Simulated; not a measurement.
# TiS (model structure) sheet: optical absorption, part 2 of 2

Wanted: the polarisability per area and the absorbance of a TiS (model structure) sheet. The cell was made here by substitution or stacking, whether or not such a phase is known.

DFT, PBE, plane-wave PAW, default files, scalar-relativistic, independent-particle optical response without local fields.

So far: Starting point; Relaxation.

### 3. Ground state and bands

First the ground state: is it a metal or has it a gap?

This step: DFT, PBE, plane-wave PAW, default files, scalar-relativistic, ground state.

The cell differs from the one that the last finished run ended in (c 30.104 → 18.360 Å).

The input, input.yaml:

```yaml
crystal:
  lattice:
    - [3.3017362662, 0.0, 0.0]
    - [0.0, 3.3016203402, 0.0]
    - [0.0, 0.0, 18.36]
  atoms:
    - { symbol: Ti, position: [0.0495492665, 0.0, 0.546047642] }
    - { symbol: Ti, position: [0.5495492665, 0.5, 0.453952358] }
    - { symbol: S, position: [0.0495507335, 0.0, 0.4086092714] }
    - { symbol: S, position: [0.5495507335, 0.5, 0.5913907286] }
kpoints:
  mp_grid: { grid: [8, 8, 1] }
  band_path:
    path:
      - [0.0, 0.0, 0.0]
      - [-0.5, 0.0, 0.0]
      - [-0.5, -0.5, 0.0]
      - [0.0, -0.5, 0.0]
      - [0.0, 0.0, 0.0]
      - [-0.5, -0.5, 0.0]
    npoints: 12
scf:
  occupations: { method: fermi_dirac, width: 0.05 }
  n_extra_bands: 8
hamiltonian:
  xc: pbe
  pseudopotentials: { kind: paw }
output:
  forces: true
  stress: true
  populations: true
  write_bands: true
  write_density: true
  write_potential: true
  elf: true
  volumetric_format: npy
```

Launch:

```bash
$ dft run input.yaml --threads 4 --pin off --max-ram 8192MiB --backend cpu --events-out ev --progress --plain --runs-dir out
```

Numbers of over 12 decimals in the logs are rounded to 6 here.

Output:

```text
Warning: the atoms were moved onto the symmetric positions of the space group found under crystal.symmetry.tolerance 1.0e-5 (fractional; no operation is sought that the atoms, as they stand in a round, miss by more than twice it, and no atom is moved by as much as it), and the run uses the moved positions. Before a round's move an operation carried an atom to 4.84e-6 Å from where it should land, the largest such dist [...]
Warning: 8 symmetry operations that the atoms keep within the bar at which the run's group was sought (crystal.symmetry.tolerance 1.0e-5, or twice it) were not taken beside the 8 unitary ones that the detection took (of a slab, those that keep its plane). If the more symmetric cell is meant, write the vectors of crystal.lattice to more decimals, or, with the positions in fractional coordinates, give it by lengths and [...]
[...]
Crystal: 4 atoms, lattice volume = 200.144 Å³
Basis set: ecut = 420 eV, 3949 PW (Γ), exchange–correlation on 48×48×250 points (8 copies of the dense FFT grid, shifted against one another)
Bands: 26, of which v1, the nominal top of the filled ones, is band 18 counted from 1 (17 counted from 0)
Symmetry: 8 space group operations
[...]
k-points: 25 of 64
[...]
SCF iter   1: F=—  HF=-6808.717291 eV  |F-HF|=—  |Δ(HF+E_count)|=         —  Δρ=4.14e-3  dr2=3.74e-2  ethr=1.77e-3  ⟨swp⟩=8.3  Hψ=3673  notcnv=0
[...]
SCF iter   7: F=-6808.717255 eV  HF=-6808.717255 eV  |F-HF|=9.42e-9  |Δ(HF+E_count)|=   4.36e-7  Δρ=3.28e-6  dr2=4.94e-8  ethr=2.78e-10  ⟨swp⟩=15.3  Hψ=5574  notcnv=0
SCF 1 converged in 7 iterations: F = -6808.717255 eV  dr2 = 4.94e-8
[...]
NSCF: frozen V_eff on 61 k-points
WARN: The input density's exchange-correlation potential varies sharply where the density is thin. Do not read a vacuum level from v_tot or v_xc, or from such a field of the output density. On a cell that repeats whose density bears no net charge and no dipole along the vacuum's axis use v_es (v_loc + v_h of the components); under efield.dipole_correction with no amplitude use v_es + v_field, which holds any external [...]
SCF converged after 7 iterations
Free energy (F): -6808.717255 eV
[...]
Internal energy: -6808.686201 eV  (E = F + TS)
E sigma→0 (E₀):  -6808.701728 eV
Entropy (-TS):   -0.031054 eV (-7.763 meV/atom)
Fermi energy:    1.345591 eV
[...]
--- Forces (eV/Å), atoms counted from 1 ---
  atom   1  Ti     0.00000000     0.00000000     0.10431787
  atom   2  Ti     0.00000000     0.00000000    -0.10431787
  atom   3  S     -0.00000000     0.00000000     0.03164419
  atom   4  S     -0.00000000     0.00000000    -0.03164419
  max |Σ_I F_I| component: 8.27e-25 eV/Å
--- Stress (GPa, compression-positive) ---
       -0.170641       0.000000       0.000000
        0.000000      -0.169546       0.000000
        0.000000       0.000000       0.056077
  P = ⅓ Tr σ = -0.0947 GPa (-0.947 kbar)
--- Band table (eV; the first three rows and the last of 25) ---
  k-point 0: bands = [... 14 lower, -1.3484, -1.2411, -1.2406, 0.6803, 1.3327, 1.4391, 1.4393, 2.5946, ... 4 higher]
  k-point 1: bands = [... 14 lower, -1.8832, -1.4091, -0.5277, 1.1405, 1.1727, 1.3451, 1.6803, 2.4733, ... 4 higher]
  k-point 2: bands = [... 14 lower, -2.2732, -1.8505, 0.0239, 1.1147, 1.3865, 1.8874, 2.2340, 2.4307, ... 4 higher]
  k-point 24: bands = [... 14 lower, -2.7019, -2.7019, -0.4394, -0.4394, 2.6641, 2.6641, 3.2883, 3.2883, ... 4 higher]
--- Löwdin populations: 4 sites ---
  site symbol       q [e]
     0     Ti     11.4892
     1     Ti     11.4892
     2      S      6.3369
     3      S      6.3369
  spilling = 0.009663 (of n_electrons = 36.000000)
```

It took 3.8 s on 4 threads of Arm Neoverse V2, shared host; peak memory 0.54 GiB; 13 s of CPU time.

In the SCF lines HF is the Harris–Foulkes energy and dr2 the Hartree energy of the density residual, in eV; the loop may stop once dr2 is under the threshold and the program's other checks hold. Hψ counts applications of the Hamiltonian.

Read-outs, printed or worked out from the files:

```
free energy         : -6808.7173 eV
Fermi energy        : 1.346 eV
electrons           : 36
symmetry operations : 8
gap on the path     : 0 eV
```

There are states at the Fermi level within the smearing, so the occupations stay smeared and the carriers get a Drude term. The cell is left with forces up to 0.10 eV/Å after its relaxation.

Electronic bands along the path, in eV, zero at the Fermi level; # counts the bands kept:

```csv
point,#5,#6,#7,#8,#9,#10,#11,#12
Γ,-2.69,-2.59,-2.59,-0.67,-0.01,0.09,0.09,1.25
halfway,-3.62,-3.20,-1.32,-0.23,0.04,0.54,0.89,1.08
X,-3.91,-3.91,-0.71,-0.71,0.80,0.80,0.89,0.89
halfway,-3.85,-3.85,-1.43,-1.43,0.85,0.85,1.81,1.81
S,-4.05,-4.05,-1.78,-1.78,1.32,1.32,1.94,1.94
halfway,-3.85,-3.85,-1.43,-1.43,0.85,0.85,1.81,1.81
Y,-3.91,-3.91,-0.71,-0.71,0.79,0.79,0.89,0.89
halfway,-3.62,-3.20,-1.32,-0.23,0.04,0.54,0.89,1.08
Γ,-2.69,-2.59,-2.59,-0.67,-0.01,0.09,0.09,1.25
halfway,-4.69,-4.11,-1.52,-0.08,0.54,0.83,1.16,1.32
S,-4.05,-4.05,-1.78,-1.78,1.32,1.32,1.94,1.94
```

Electrostatic potential energy in the ca plane at fractional y = 0.000, with atoms of Ti and S within 0.2 Å of it. With pseudopotentials it is smooth inside the atoms' cores, unlike the true potential.

Values in eV, 5 rows by 16 columns, each cell a mean:
```
  5   5   5   5   5   2 -24  -6 -22 -13   4   5   5   5   5   5
  5   5   5   5   5   5   1   2  -1   1   5   5   5   5   5   5
  5   5   5   5   5   5   2   2   1   2   5   5   5   5   5   5
  5   5   5   5   5   3 -18  -3 -17  -9   4   5   5   5   5   5
  5   5   5   5   5  -1 -31 -13 -31 -20   3   5   5   5   5   5
```
Atoms in or near the plane, at fractional coordinates: Ti at (0.55, 0.05), S at (0.41, 0.05).

ELF in the ca plane at fractional y = 0.000, with atoms of Ti and S within 0.2 Å of it. It is the smooth field of the valence electrons, not physical close to the nuclei.

Ten even steps from '0' (0.00) to '9' (0.87), each cell a mean:
```
00000000000002699868823666100000000000000000
00000000000001368998632221110000000000000000
00000000000000024554444211110000000000000000
00000000000000001222355321110000000000000000
00000000000000135665443211110000000000000000
00000000000001479998732443100000000000000000
00000000000002699648823646100000000000000000
00000000000003699306824416200000000000000000
```
Atoms in or near the plane, at fractional coordinates: Ti at (0.55, 0.05), S at (0.41, 0.05).

### 4. Spectrum

With the density converged, the vertical transitions are summed over the zone.

This step: DFT, PBE, plane-wave PAW, default files, scalar-relativistic, independent-particle optical response without local fields.

input.yaml, the sections that differ from step 3:

```yaml
kpoints:
  mp_grid: { grid: [11, 11, 1] }
scf:
  occupations: { method: fermi_dirac, width: 0.1 }
output:
  optics:
    e_range: [0, 20]
    de: 0.05
    sigma: 0.1
    drude_damping: 0.1
    nscf_kmesh: { grid: [20, 20, 1] }
    bands: { spectra_wanted_up_to: 20 }
# crystal, hamiltonian: as in step 3
```

Output:

```text
[...]
Crystal: 4 atoms, lattice volume = 200.144 Å³
Basis set: ecut = 420 eV, 3949 PW (Γ)
Bands: 22, of which v1, the nominal top of the filled ones, is band 18 counted from 1 (17 counted from 0)
Symmetry: 8 space group operations
[...]
k-points: 36 of 121
[...]
SCF iter   1: F=—  HF=-6808.761752 eV  |F-HF|=—  |Δ(HF+E_count)|=         —  Δρ=3.84e-3  dr2=2.74e-2  ethr=1.77e-3  ⟨swp⟩=6.8  Hψ=4147  notcnv=0
[...]
SCF iter  10: F=-6808.762781 eV  HF=-6808.762781 eV  |F-HF|=9.09e-12  |Δ(HF+E_count)|=  4.18e-11  Δρ=2.13e-8  dr2=6.80e-13  ethr=1.00e-12  ⟨swp⟩=3.6  Hψ=2119  notcnv=0
SCF 1 converged in 10 iterations: F = -6808.762781 eV  dr2 = 6.80e-13
[...]
WARN: output.optics: on 5 of the rows wanted, those up to 20.000 eV, the energy-loss function is not bounded in the bands left out, and is left empty along some axis. In full: what the bands over the 105 summed would add to eps1, eps2 and the energy-loss function is held between a lower and an upper bound (6 Lanczos steps). eps1, eps2 and their loss function (loss_summed_bands) are given on every row as the summed ba [...]
SCF converged after 10 iterations
Free energy (F): -6808.762781 eV
[...]
Internal energy: -6808.661188 eV  (E = F + TS)
E sigma→0 (E₀):  -6808.711985 eV
Entropy (-TS):   -0.101593 eV (-25.398 meV/atom)
Fermi energy:    1.388084 eV
[...]
--- Band table (eV; the first three rows and the last of 36) ---
  k-point 0: bands = [... 14 lower, -1.3276, -1.2314, -1.2310, 0.7013, 1.3567, 1.4601, 1.4603, 2.6149]
  k-point 1: bands = [... 14 lower, -1.7793, -1.3199, -0.6965, 0.9950, 1.2518, 1.4017, 1.5481, 2.5500]
  k-point 2: bands = [... 14 lower, -2.0481, -1.5765, -0.2262, 1.0859, 1.3306, 1.5529, 2.0249, 2.3685]
  k-point 35: bands = [... 14 lower, -2.7216, -2.6383, -0.4121, -0.3972, 2.6422, 2.6576, 3.2969, 3.3000]
```

Elapsed: 82 s, on 4 threads; peak memory 2.6 GiB.

This step gave:

- strongest absorbance peak: 5.519 eV
- peak absorbance: 18.30 %
- bands summed: 105
- spectra valid up to: 28.42 eV
- program's estimate of the k-sum error in Im epsilon: 0.24 %
- electrons in the f-sum: 25.12

The absorbance of the free sheet, E ∥ x or y has structure finer than the step of the table below, so its rows give means over 1 eV, whole bins alone (the curve runs from 0.3 to 20 eV). Peaks (eV: height): 1.4: 13.6, 5.5: 18.2, 7.0: 14.2, 8.4: 12.4, 10.8: 14.3, 13.8: 8.70, 15.4: 6.85.

Absorbance of the free sheet, E ∥ x or y against photon energy; means over each step:

```csv
photon energy (eV),"absorbance of the free sheet, E ∥ x or y (%)"
1,5.82
2,6.61
3,5.08
4,7.65
5,12.6
6,13.4
7,10.9
8,9.38
9,9.00
10,11.7
11,12.7
12,9.91
13,7.34
14,6.94
15,5.30
16,3.45
17,3.22
18,1.67
19,1.42
```

The Im polarisability per area, E ∥ x or y has structure finer than the step of the table below, so its rows give means over 0.5 eV, whole bins alone (the curve runs from 0.3 to 20 eV). Peaks (eV: height): 1.45: 17.1, 5.50: 6.45.

The Im polarisability per area, E ∥ x or y by photon energy; means over each step:

```csv
photon energy (eV),"Im polarisability per area, E ∥ x or y (Å)"
1.0,6.77
1.5,13.1
2.0,5.40
2.5,2.17
3.0,2.78
3.5,3.59
4.0,2.97
4.5,3.80
5.0,4.28
5.5,5.53
6.0,4.12
6.5,2.97
7.0,3.12
7.5,1.80
8.0,1.92
8.5,2.24
9.0,1.70
9.5,1.61
10.0,2.16
10.5,2.38
11.0,2.11
11.5,1.69
12.0,1.42
12.5,1.27
13.0,0.953
13.5,0.896
14.0,0.845
14.5,0.661
15.0,0.525
15.5,0.560
16.0,0.320
16.5,0.347
17.0,0.307
17.5,0.225
18.0,0.147
18.5,0.114
19.0,0.120
19.5,0.115
```

Table of Re polarisability per area, E ∥ x or y by photon energy:

photon energy (eV), Re polarisability per area, E ∥ x or y (Å) and a bar from the least value:
```
      0.5        -50 
      1.0         -4 ###########################
      1.5         -4 ##########################
      2.0         -6 #########################
      2.5         -1 ############################
      3.0          1 #############################
      3.5          1 ##############################
      4.0          1 ##############################
      4.5          2 ##############################
      5.0          1 #############################
      5.5          0 #############################
      6.0         -2 ############################
      6.5         -1 ############################
      7.0         -2 ############################
      7.5         -1 ############################
      8.0          0 ############################
      8.5         -1 ############################
      9.0         -1 ############################
      9.5          0 #############################
     10.0          0 #############################
     10.5         -1 ############################
     11.0         -1 ############################
     11.5         -1 ############################
     12.0         -1 ############################
     12.5         -1 ############################
     13.0         -1 ############################
     13.5         -1 ############################
     14.0         -1 ############################
     14.5         -1 ############################
     15.0         -1 ############################
     15.5         -1 ############################
     16.0         -1 ############################
     16.5         -1 ############################
     17.0         -1 ############################
     17.5         -1 ############################
     18.0         -1 ############################
     18.5         -1 ############################
     19.0         -1 ############################
     19.5         -1 ############################
     20.0         -1 ############################
```

### 5. Outcome

```yaml
gap_on_the_path: 0 eV
strongest_absorbance_peak: 5.52 eV
peak_absorbance: 18.3 %
```

**Reading.** At this level (PBE, independent particles) the TiS sheet is metallic or nearly so and absorbs 3.6 % of green light at normal incidence. In the base run the highest peak of the absorbance, the carriers’ rise at the lowest energies apart, is 18.3 % of normally incident light, at 5.52 eV (E ∥ x, up to 20 eV). The carriers' damping of 0.1 eV is typed, not computed; it shapes the response at the lowest energies. The run has no spin polarisation; magnetic order or correlation, untested here, could change the spectrum. In the base run the cell is 18.4 Å high, and the in-plane polarisability is (ε − 1) times that height over 4π; a run in another cell uses its own height. The Fermi-Dirac width of 0.1 eV acts as an electron temperature of 1200 K in the carriers' term.

[Logs are printed without paths, hosts, clocks, repeated set-up lines and the standing remarks that a program may print on its own settings, such as how far it seeks lower states.]

[Hosts, paths, dates, database ids (printed as entryN), source tags and the programs' standing remarks are cut or masked in the printed files.]
